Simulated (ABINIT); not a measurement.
NaCl (Fm-3m), treated twice.

The database entry behind the starting cell differs from later determinations by our own check (an axis about 0.4 % short against later determinations), so it need not match the best structure at ambient conditions.

```xyz
2
Lattice="0.0000 2.8100 2.8100 2.8100 0.0000 2.8100 2.8100 2.8100 0.0000" Properties=species:S:1:pos:R:3 pbc="T T T"
Na    0.0000    0.0000    0.0000
Cl    2.8100    2.8100    2.8100
```

The cell and positions come from the Crystallography Open Database and are kept as given unless a step says otherwise.

The first (ABINIT, G0W0 on PBE, norm-conserving files, 4×4×4 mesh, 37 bands, screening to 106.1 eV, Godby-Needs plasmon pole) moved the gap on the mesh from 5.15 eV to 7.91 eV.

Q: What gap does the second give (ABINIT, evGW0 on PBE, norm-conserving files, 4×4×4 mesh, 37 bands, screening to 106.1 eV, Godby-Needs plasmon pole, carried to self-consistency)?

8.30 eV, that is +0.38 eV from the first. Updating the levels in G widens the gap a little.

The 4×4×4 mesh is coarse for this cell, which bears on the long-range parts of exchange and screening.

Measured cost of this study's runs, whether or not they are used above (ABINIT, PBE, NaCl, 2 atoms, cutoff 38 Ha), all on 4 MPI ranks of Arm Neoverse V2, shared host:

| run | k-mesh | bands | screening cutoff | frequencies | runs | wall time |
| --- | --- | --- | --- | --- | --- | --- |
| SCF | 6×6×6 | – | – | – | 1 | 7.7 s |
| states at fixed density | 4×4×4 | 41 | – | – | 1 | 6.5 s |
| screening | 4×4×4 | 37 | 3.9 Ha | plasmon pole | 1 | 5.5 s |
| G0W0 self-energy | 4×4×4 | 37 | 3.9 Ha | plasmon pole | 1 | 2.6 s |
| evGW0 self-energy, one cycle | 4×4×4 | 37 | 3.9 Ha | plasmon pole | 4 | 44 to 45 s each |

Each time is that of one step. Some steps read the files of earlier runs, which need not all be listed here.

[Paths, hosts, dates, memory and timing lines, banners, echoed tables and standing remarks are left out of the program output.]

[Logs are printed without paths, hosts, clocks, repeated set-up lines and the standing remarks that a program may print on its own settings, such as how far it seeks lower states.]

[Runs of the session that timed out or met a known fault of the program may be left out.]

[Hosts, paths, dates, database ids (printed as entryN), source tags and the programs' standing remarks are cut or masked in the printed files.]

[G0W0 gaps are taken among the corrected bands and points alone; a level outside them can change the order at an edge.]

[Where the unnamed code stands beside ABINIT at settings called matched, ABINIT's density can come from a denser mesh and the files from another edition; pairs whose starting gaps differed by over 0.03 eV were left out, so agreement reads better than it is.]
